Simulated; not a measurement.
# From HSE06 to G0W0: Ta3N5 (Cmcm)

How far does one-shot GW move the HSE06 gap of Ta3N5 (Cmcm)?

Calculated with the unnamed code; HSE06, then G0W0 on it, plane waves, PAW.

## Step 1: The starting structure

It takes space group Cmcm (No. 63, orthorhombic). The conventional cell has a = 3.886 Å, b = 10.212 Å, c = 10.262 Å, α = 90.00°, β = 90.00°, γ = 90.00°. Ta has 6 N at 2.04 to 2.14 Å nearest. Nearest to Ta lie 6 N at 1.96 to 2.24 Å. N has 4 Ta at 2.06 to 2.22 Å nearest. Nearest to N lie 3 Ta at 1.96 to 2.04 Å. Nearest to N lie 4 Ta at 2.03 to 2.24 Å. Farther neighbours and most contacts between anions are not listed.

The cell and positions come from the Crystallography Open Database and are kept as given unless a step says otherwise. Spin-orbit coupling is left out unless a step names it. The default PAW set here is soft_2. Its files were made with PBE.

## Step 2: HSE06 levels on the mesh and at listed points

HSE06 mixes in a quarter of exact exchange at short range.

This step: DFT, HSE06, plane waves, PAW.

File input.yaml:

```yaml
crystal:
  lattice:
    - [1.9431, -5.1059, 0.0]
    - [1.9431, 5.1059, 0.0]
    - [0.0, 0.0, 10.2624]
  atoms:
    - { symbol: Ta, position: [0.8029, 0.1971, 0.25] }
    - { symbol: Ta, position: [0.1971, 0.8029, 0.75] }
    - { symbol: Ta, position: [0.86545, 0.13455, 0.55906] }
    - { symbol: Ta, position: [0.13455, 0.86545, 0.05906] }
    - { symbol: Ta, position: [0.13455, 0.86545, 0.44094] }
    - { symbol: Ta, position: [0.86545, 0.13455, 0.94094] }
    - { symbol: "N", position: [0.23678, 0.76322, 0.25] }
    - { symbol: "N", position: [0.76322, 0.23678, 0.75] }
    - { symbol: "N", position: [0.95299, 0.04701, 0.11949] }
    - { symbol: "N", position: [0.04701, 0.95299, 0.61949] }
    - { symbol: "N", position: [0.04701, 0.95299, 0.88051] }
    - { symbol: "N", position: [0.95299, 0.04701, 0.38051] }
    - { symbol: "N", position: [0.69138, 0.30862, 0.07378] }
    - { symbol: "N", position: [0.30862, 0.69138, 0.57378] }
    - { symbol: "N", position: [0.30862, 0.69138, 0.92622] }
    - { symbol: "N", position: [0.69138, 0.30862, 0.42622] }
kpoints:
  mp_grid: { grid: [4, 4, 2] }
  band_path:
    path:
      - [0.0, 0.0, 0.0]
      - [-0.5, 0.5, 0.0]
      - [-0.28620643, 0.71379357, 0.0]
      - [0.28620643, 0.28620643, 0.0]
      - [0.0, 0.0, 0.5]
      - [0.28620643, 0.28620643, 0.5]
      - [-0.28620643, 0.71379357, 0.5]
      - [-0.5, 0.5, 0.5]
      - [0.143103215, 0.143103215, 0.0]
      - [-0.25, 0.25, 0.0]
    npoints: 1
hamiltonian:
  xc: hse06
scf:
  occupations: { method: fixed }
  n_extra_bands: 9
output:
  eigenvalues: true
```

Command:

```
dft run input.yaml --threads 3 --pin off --max-ram 92160MiB --backend cuda --events-out ev --progress --plain --runs-dir out --devices 1 --max-vram 13GiB
```

Numbers of over 12 decimals in the logs are rounded to 6 here.

The program printed:

```text
scf.n_extra_bands = 9 over 64 filled bands (N_el = 128.0): the run solves 73 bands
GPUs: using 1 of 1 available (devices: 1).
Engine: dft, x86_64-unknown-linux-gnu
Pseudopotentials: kind: paw
Pseudopotential: Ta, paw, valence charge 13, recommended cutoff 420 eV (normal), Ta.paw
Pseudopotential: N, paw, valence charge 5, recommended cutoff 420 eV (normal), N.paw
Functional definition: HSE06
  parameter a = 0.25
  parameter omega = 0.11/bohr
  exchange = pbe_x - a*pbe_x_sr(omega) + a*exact_x_sr(omega)
  correlation = pbe_c
davidson cushion auto → on  (no smearing: the cushion is to keep the highest requested band from converging to the state above it; pin scf.eigensolver.cushion to override)
device memory: the entry about to start is reckoned to put 4.4 GiB on a device that reports 32.9 GiB free (of which the cap on the GPU budget leaves the run 13.0 GiB)
GPU FFT provider: cuFFT
GPU libraries: cuBLAS 13.8.2, cuFFT 12.4.0, cuSOLVER 12.3.4
Crystal: 16 atoms, lattice volume = 203.632 Å³
Basis set: ecut = 420 eV, 3985 PW (Γ)
Bands: 73, of which v1, the nominal top of the filled ones, is band 64 counted from 1 (63 counted from 0)
Symmetry: 8 space group operations
Space group: Cmcm (ITA 63), of the structure as read, at distance tolerance 5.9e-5 Å
k-points: 14 of 32
Non-local potential: Ta, projectors of the file, l = 0: 3, l = 1: 2, l = 2: 2, l = 3: 1
Non-local potential: N, projectors of the file, l = 0: 2, l = 1: 2, l = 2: 1
PAW form: soft (Blöchl's): semilocal exchange-correlation on the pseudo side does not see the compensation charge
PAW frozen core: Ta, regenerated for the run's functional, and the local potential with it (the file was generated under x = pbe(κ = 0.804, μ = 0.219515), c = pbe(β = 0.066725))
PAW frozen core: N, regenerated for the run's functional, and the local potential with it (the file was generated under x = pbe(κ = 0.804, μ = 0.219515), c = pbe(β = 0.066725))
PAW one-centre angular grid: Ta, 590 points (default); XC on 64 Gauss nodes
PAW one-centre angular grid: N, 110 points (default); XC on 64 Gauss nodes
Initial density: superposition of atomic densities (neutral atoms: chi_scale 0, normalization atom), corrected by the library's trained network
Initial wavefunctions: pseudopotential atomic-orbital guess
GPU buffer pool allocated for 115200 grid points (all kernels)
GPU transforms: local potential and band sums: pruned to the plane-wave sphere, on 40×40×72
Functional: x = pbe(κ = 0.804, μ = 0.219515), c = pbe(β = 0.066725), warm-up for x = pbe(κ = 0.804, μ = 0.219515) + 0.25 (exact − pbe) at short range (hse, ω = 0.207870 Å⁻¹), c = pbe(β = 0.066725); HSE06 as pw.x's `hse` composes it (authors' and Libxc's form: `xc: wpbeh`)
SCF iter   1: F=—  HF=-63450.135116 eV  |F-HF|=—  |Δ(HF+E_count)|=         —  Δρ=1.14e-2  dr2=3.13e-1  ethr=1.77e-3  ⟨swp⟩=5.6  Hψ=4498  notcnv=0
preconditioner: auto → none  [insulator: Δε(μ)=1.438 eV  Ē_g=8.818 eV  n_scr=56 (ndim 8)  ℏωp=23.3 eV  f_vac=0.062]
SCF iter   2: F=—  HF=-63450.119775 eV  |F-HF|=—  |Δ(HF+E_count)|=   1.53e-2  Δρ=1.08e-2  dr2=2.53e-1  ethr=2.44e-4  ⟨swp⟩=4.0  Hψ=3032  notcnv=0
iter 3 solved again at ethr=5.58e-6 eV; its pass at ethr=1.98e-4 eV (dr2=7.15e-3 eV) is discarded
SCF iter   3: F=—  HF=-63450.067187 eV  |F-HF|=—  |Δ(HF+E_count)|=   5.26e-2  Δρ=2.59e-3  dr2=7.38e-3  ethr=5.58e-6  ⟨swp⟩=3.2  Hψ=5297  notcnv=0
SCF iter   4: F=—  HF=-63450.068466 eV  |F-HF|=—  |Δ(HF+E_count)|=   1.28e-3  Δρ=1.68e-3  dr2=6.15e-3  ethr=5.58e-6  ⟨swp⟩=3.9  Hψ=2886  notcnv=0
SCF iter   5: F=-63450.067785 eV  HF=-63450.067671 eV  |F-HF|=1.15e-4  |Δ(HF+E_count)|=   7.95e-4  Δρ=4.34e-4  dr2=1.22e-4  ethr=4.80e-6  ⟨swp⟩=3.0  Hψ=2548  notcnv=0
SCF 1 stopped early in 5 iterations: F = -63450.067785 eV  dr2 = 1.22e-4
  greatest PAW one-centre occupation: 0.998 electrons in one spin orbital (limit 2), on the Ta atom at site 5 (counted from 0), in its partial waves of l = 0
device memory: the entry about to start is reckoned to put 5.3 GiB (of the 5.4 GiB reckoned in all, the device holds 0.1 GiB already) on a device that reports 32.8 GiB free (of which the cap on the GPU budget leaves the run 12.9 GiB)
GPU FFT provider: cuFFT
GPU libraries: cuBLAS 13.8.2, cuFFT 12.4.0, cuSOLVER 12.3.4
Initial density: handed on by an earlier stage of this run
Initial wavefunctions: those handed on with the density
GPU buffer pool allocated for 115200 grid points (all kernels)
GPU transforms: local potential and band sums: pruned to the plane-wave sphere, on 40×40×72
Functional: x = pbe(κ = 0.804, μ = 0.219515) + 0.25 (exact − pbe) at short range (hse, ω = 0.207870 Å⁻¹), c = pbe(β = 0.066725); HSE06 as pw.x's `hse` composes it (authors' and Libxc's form: `xc: wpbeh`)
Exchange kernel: α = 0.2500, screened, ω = 0.2079 Å⁻¹, Wigner–Seitz truncation, v(0) = 1041.1785 eV·Å³, q-mesh 4×4×2, nearest image of the exchange supercell L = 15.54 Å, pair-density grid 27×27×50, without the augmentation charges, whose exchange is taken in its separable form by FFT convolution over the k-point mesh (sized by the pseudopotential files, 25×40×72 at the most), smooth part of the exact exchange by density-matrix convolution in up to 4.31 GiB of GPU memory as planned if the GPU has room (build and FFT work areas not counted)
Frozen-core exchange: fock
SCF iter   1: F=—  HF=-63453.165976 eV  |F-HF|=—  |Δ(HF+E_count)|=         —  Δρ=1.07e-2  dr2=3.29e-1  ethr=9.53e-7  ⟨swp⟩=7.6  Hψ=6039  notcnv=0
preconditioner: auto → none  [insulator: Δε(μ)=2.374 eV  Ē_g=10.528 eV  n_scr=56 (ndim 8)  ℏωp=23.3 eV  f_vac=0.062]
SCF iter   2: F=—  HF=-63453.066894 eV  |F-HF|=—  |Δ(HF+E_count)|=   9.91e-2  Δρ=6.97e-3  dr2=6.66e-2  ethr=9.53e-7  ⟨swp⟩=6.0  Hψ=4994  notcnv=0
SCF iter   3: F=—  HF=-63453.117040 eV  |F-HF|=—  |Δ(HF+E_count)|=   5.01e-2  Δρ=3.19e-3  dr2=1.71e-2  ethr=9.53e-7  ⟨swp⟩=5.0  Hψ=4099  notcnv=0
SCF iter   4: F=—  HF=-63453.111460 eV  |F-HF|=—  |Δ(HF+E_count)|=   5.58e-3  Δρ=1.14e-3  dr2=2.21e-3  ethr=9.53e-7  ⟨swp⟩=4.0  Hψ=3655  notcnv=0
SCF iter   5: F=—  HF=-63453.119823 eV  |F-HF|=—  |Δ(HF+E_count)|=   8.36e-3  Δρ=1.38e-3  dr2=4.94e-3  ethr=9.53e-7  ⟨swp⟩=4.0  Hψ=3166  notcnv=0
SCF iter   6: F=—  HF=-63453.118670 eV  |F-HF|=—  |Δ(HF+E_count)|=   1.15e-3  Δρ=5.22e-4  dr2=8.88e-4  ethr=9.53e-7  ⟨swp⟩=4.0  Hψ=3231  notcnv=0
SCF iter   7: F=-63453.118448 eV  HF=-63453.118458 eV  |F-HF|=1.03e-5  |Δ(HF+E_count)|=   2.12e-4  Δρ=1.25e-4  dr2=3.52e-5  ethr=6.57e-7  ⟨swp⟩=3.1  Hψ=2703  notcnv=0
SCF 2 stopped early in 7 iterations: F = -63453.118448 eV  dr2 = 3.52e-5
  greatest PAW one-centre occupation: 0.997 electrons in one spin orbital (limit 2), on the Ta atom at site 5 (counted from 0), in its partial waves of l = 0
hybrid outer 1: dexx = +8.388e-2 eV, tail = 1.59e-4 eV
GPU FFT provider: cuFFT
GPU libraries: cuBLAS 13.8.2, cuFFT 12.4.0, cuSOLVER 12.3.4
GPU buffer pool allocated for 115200 grid points (all kernels)
GPU transforms: local potential and band sums: pruned to the plane-wave sphere, on 40×40×72
Exchange kernel: α = 0.2500, screened, ω = 0.2079 Å⁻¹, Wigner–Seitz truncation, v(0) = 1041.1785 eV·Å³, q-mesh 4×4×2, nearest image of the exchange supercell L = 15.54 Å, pair-density grid 27×27×50, without the augmentation charges, whose exchange is taken in its separable form by FFT convolution over the k-point mesh (sized by the pseudopotential files, 25×40×72 at the most), smooth part of the exact exchange by density-matrix convolution in up to 4.31 GiB of GPU memory as planned if the GPU has room (build and FFT work areas not counted)
Frozen-core exchange: fock
SCF iter   1: F=—  HF=-63453.117461 eV  |F-HF|=—  |Δ(HF+E_count)|=         —  Δρ=1.29e-4  dr2=4.00e-5  ethr=6.21e-7  ⟨swp⟩=4.0  Hψ=2417  notcnv=0
preconditioner: auto → none  [insulator: Δε(μ)=2.231 eV  Ē_g=10.401 eV  n_scr=56 (ndim 8)  ℏωp=23.3 eV  f_vac=0.063]
iter 2 solved again at ethr=5.27e-10 eV; its pass at ethr=3.05e-8 eV (dr2=6.75e-7 eV) is discarded
SCF iter   2: F=—  HF=-63453.117450 eV  |F-HF|=—  |Δ(HF+E_count)|=   1.05e-5  Δρ=3.11e-5  dr2=1.59e-6  ethr=5.27e-10  ⟨swp⟩=3.5  Hψ=5373  notcnv=0
SCF iter   3: F=—  HF=-63453.117461 eV  |F-HF|=—  |Δ(HF+E_count)|=   1.05e-5  Δρ=2.59e-5  dr2=1.35e-6  ethr=5.27e-10  ⟨swp⟩=5.9  Hψ=3305  notcnv=0
SCF iter   4: F=—  HF=-63453.117460 eV  |F-HF|=—  |Δ(HF+E_count)|=   3.78e-7  Δρ=5.37e-6  dr2=1.65e-7  ethr=5.27e-10  ⟨swp⟩=3.4  Hψ=2947  notcnv=0
SCF iter   5: F=-63453.117461 eV  HF=-63453.117461 eV  |F-HF|=1.67e-8  |Δ(HF+E_count)|=   6.34e-7  Δρ=5.39e-6  dr2=3.82e-8  ethr=5.88e-11  ⟨swp⟩=6.4  Hψ=3290  notcnv=0
SCF 3 converged in 5 iterations: F = -63453.117461 eV  dr2 = 3.82e-8
hybrid outer 2: dexx = +1.538e-5 eV, tail = 1.15e-7 eV, Δε = 2.13e-3 eV (about 5.89e-5 eV left of the loop's levels)
device memory: the entry about to start is reckoned to put 1.6 GiB on a device that reports 37.4 GiB free (of which the cap on the GPU budget leaves the run 13.0 GiB)
NSCF: frozen V_eff on 10 k-points
hybrid SCF converged: 2 outer / 12 inner (+5 warm-up), last move |dexx| = 1.54e-5 eV, tail = 1.15e-7 eV
Stability not checked: this state was not tested for a lower state beside it, because the functional holds exact exchange (a hybrid, or Hartree-Fock), whose exchange loop this test does not read (fock_operator; see scf.lower_state_search)
Free energy (F): -63453.117462 eV
Frozen-core exchange: fock
Harris-Foulkes:  -63453.117462 eV  (|F-HF|=1.67e-8)
Internal energy: -63453.117462 eV  (E = F + TS)
E sigma→0 (E₀):  -63453.117462 eV
Fermi energy:    11.349404 eV
--- Per-component energies (eV) ---
  E_band       = -1235.343994
  E_kinetic    = 3488.249205
  E_local      = -7425.796747  (includes V_loc(G=0)·N_el)
  E_nonlocal   = 545.523413
  E_hartree    = 2624.413756
  E_xc         = -1528.535007
  E_vxc        = -1580.157808  (∫ρ·V_xc dr)
  E_exx        = -352.075711  (= α·E_x^exact, valence–valence)
  E_paw        = -51681.120224  (= ΣΔE_a)
  E_vpaw       = -807.837312  (= ΣTr[D̂ρ^β])
  E_aug_tail   = 0.001772  (compensation charges beyond the density's cutoff)
  E_ewald      = -9103.438537
  E_core_change = -20.339381  (= ΣΔE_core)
  E_smearing   = -0.000000  (= −TS)
  E_closure    = -0.000000  (closes the sum)
  Σ components = -63453.117462   (vs F -63453.117462, Δ=0.00e0)
--- Band table (eV; the first three rows and the last of 14) ---
  k-point 0: bands = [... 60 lower, 10.4435, 10.7538, 10.9694, 11.3494, 13.8263, 14.1257, 14.5466, 14.9565, ... 5 higher]
  k-point 1: bands = [... 60 lower, 10.5323, 10.5323, 10.7103, 10.7103, 13.9947, 13.9947, 14.9526, 14.9526, ... 5 higher]
  k-point 2: bands = [... 60 lower, 10.3421, 10.5650, 10.6683, 11.2217, 14.3499, 14.9879, 15.1344, 15.3686, ... 5 higher]
  k-point 13: bands = [... 60 lower, 10.0091, 10.0091, 10.6725, 10.6725, 13.9404, 13.9404, 15.1276, 15.1276, ... 5 higher]
```

The job ended after 92 s (1 × NVIDIA H100 80GB HBM3 (shared by 6 runs) with 3 threads of AMD EPYC 7R13 (Zen 3), shared host; peak memory 1.7 GiB).

Numbers from this step:

```yaml
gap: 2.209 eV
valence_top_at: k = (0.143, 0.143, 0.000)
conduction_bottom_at: Y
least_direct_gap: 2.448 eV
exact_exchange_fraction: 0.25
```

Over mesh and listed points the gap is 2.209 eV, from k = (0.143, 0.143, 0.000) to k = (-0.500, 0.500, 0.000). The least direct gap found is 2.448 eV, at k = (-0.250, 0.250, 0.000). On the 4×4×2 mesh alone the same run gives 2.229 eV, so that mesh misses an edge of HSE06: 2.229 − 2.209 = +0.020 eV.

(Continued in part 2 of 2.)

[Paths, hosts, dates, memory and timing lines, banners, echoed tables and standing remarks are left out of the program output.]

[Logs are printed without paths, hosts, clocks, repeated set-up lines and the standing remarks that a program may print on its own settings, such as how far it seeks lower states.]

[Runs of the session that timed out or met a known fault of the program may be left out.]

[Cells called generated may have been cut or substituted from an entry of the Crystallography Open Database or the Materials Project.]

[Hosts, paths, dates, database ids (printed as entryN), source tags and the programs' standing remarks are cut or masked in the printed files.]

[Where an RPA ε∞ is given, it is that of the G0W0 mesh and is not shown converged in it. Names of k-points follow the symmetry that the program found, which can be lower than the space group named. Band edges on a path are those of the sampled points; other points can move an edge, and change direct to indirect where valleys lie close.]

[Hybrid gaps are those of their k-mesh and are not shown converged in it.]
